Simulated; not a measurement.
Wanted: a high index at 1550 nm with the onset over 1.2 eV, as computed with an electronic-structure code, LDA, independent particles, without spin-orbit coupling.

Task: Which candidate fits best?
A. PbF2 (Fm-3m)
B. LiH (Fm-3m)
C. CaS (Fm-3m)
D. BN (P6_3/mmc)
E. CdS (P6_3mc)

Result: C. CaS: onset 2.99 eV, n(1550 nm) = 2.43, ε∞ 5.78; BN: onset 4.52 eV, n(1550 nm) = 2.24, ε∞ 4.98/3.13; LiH: onset 2.66 eV, n(1550 nm) = 2.23, ε∞ 4.84; PbF2: onset 4.42 eV, n(1550 nm) = 1.97, ε∞ 3.85; CdS: onset 0.96 eV, n(1550 nm) = 2.77, ε∞ 7.03/7.08. Onset means α over 10⁴ cm⁻¹ along the first axis, or the direct gap if that lies higher, at a semilocal gap, which is as a rule too small; an indirect gap lets a real crystal absorb weakly lower down.

Wall times in the study that this comes from, which may hold more runs than are used here (cutoff 420 eV), on shared hosts:

| run | level | formula | atoms | k-mesh | dense mesh | hardware | wall time |
| --- | --- | --- | --- | --- | --- | --- | --- |
| SCF and bands | PBE | BN | 4 | 10×10×4 | – | 4 threads of Intel Xeon Platinum 8488C (Sapphire Rapids) | 0.51 s |
| SCF and optical response | LDA | BN | 4 | 10×10×4 | 12×12×4 | 4 threads of Intel Xeon Platinum 8488C (Sapphire Rapids) | 9.1 s |
| SCF and bands | PBE | LiH | 2 | 9×9×9 | – | 4 threads of Arm Neoverse V1 | 0.36 s |
| SCF and optical response | LDA | LiH | 2 | 9×9×9 | 12×12×12 | 4 threads of Arm Neoverse V1 | 1.7 s |
| SCF and bands | PBE | CaS | 2 | 7×7×7 | – | 2 threads of Arm Neoverse V2 | 1.5 s |
| SCF and optical response | LDA | CaS | 2 | 7×7×7 | 9×9×9 | 2 threads of Arm Neoverse V2 | 11 s |
| SCF and bands | PBE | PbF2 | 3 | 7×7×7 | – | 4 threads of Intel Xeon Platinum 8259CL at 2.50GHz (Skylake/Cascade Lake) | 1.1 s |
| SCF and optical response | LDA | PbF2 | 3 | 7×7×7 | 8×8×8 | 4 threads of Intel Xeon Platinum 8259CL at 2.50GHz (Skylake/Cascade Lake) | 6.4 s |
| SCF and bands | PBE | CdS | 4 | 6×6×4 | – | 4 threads of Arm Neoverse N1 | 7.7 s |
| SCF and optical response | LDA | CdS | 4 | 6×6×4 | 9×9×4 | 4 threads of Arm Neoverse N1 | 2.1 min |
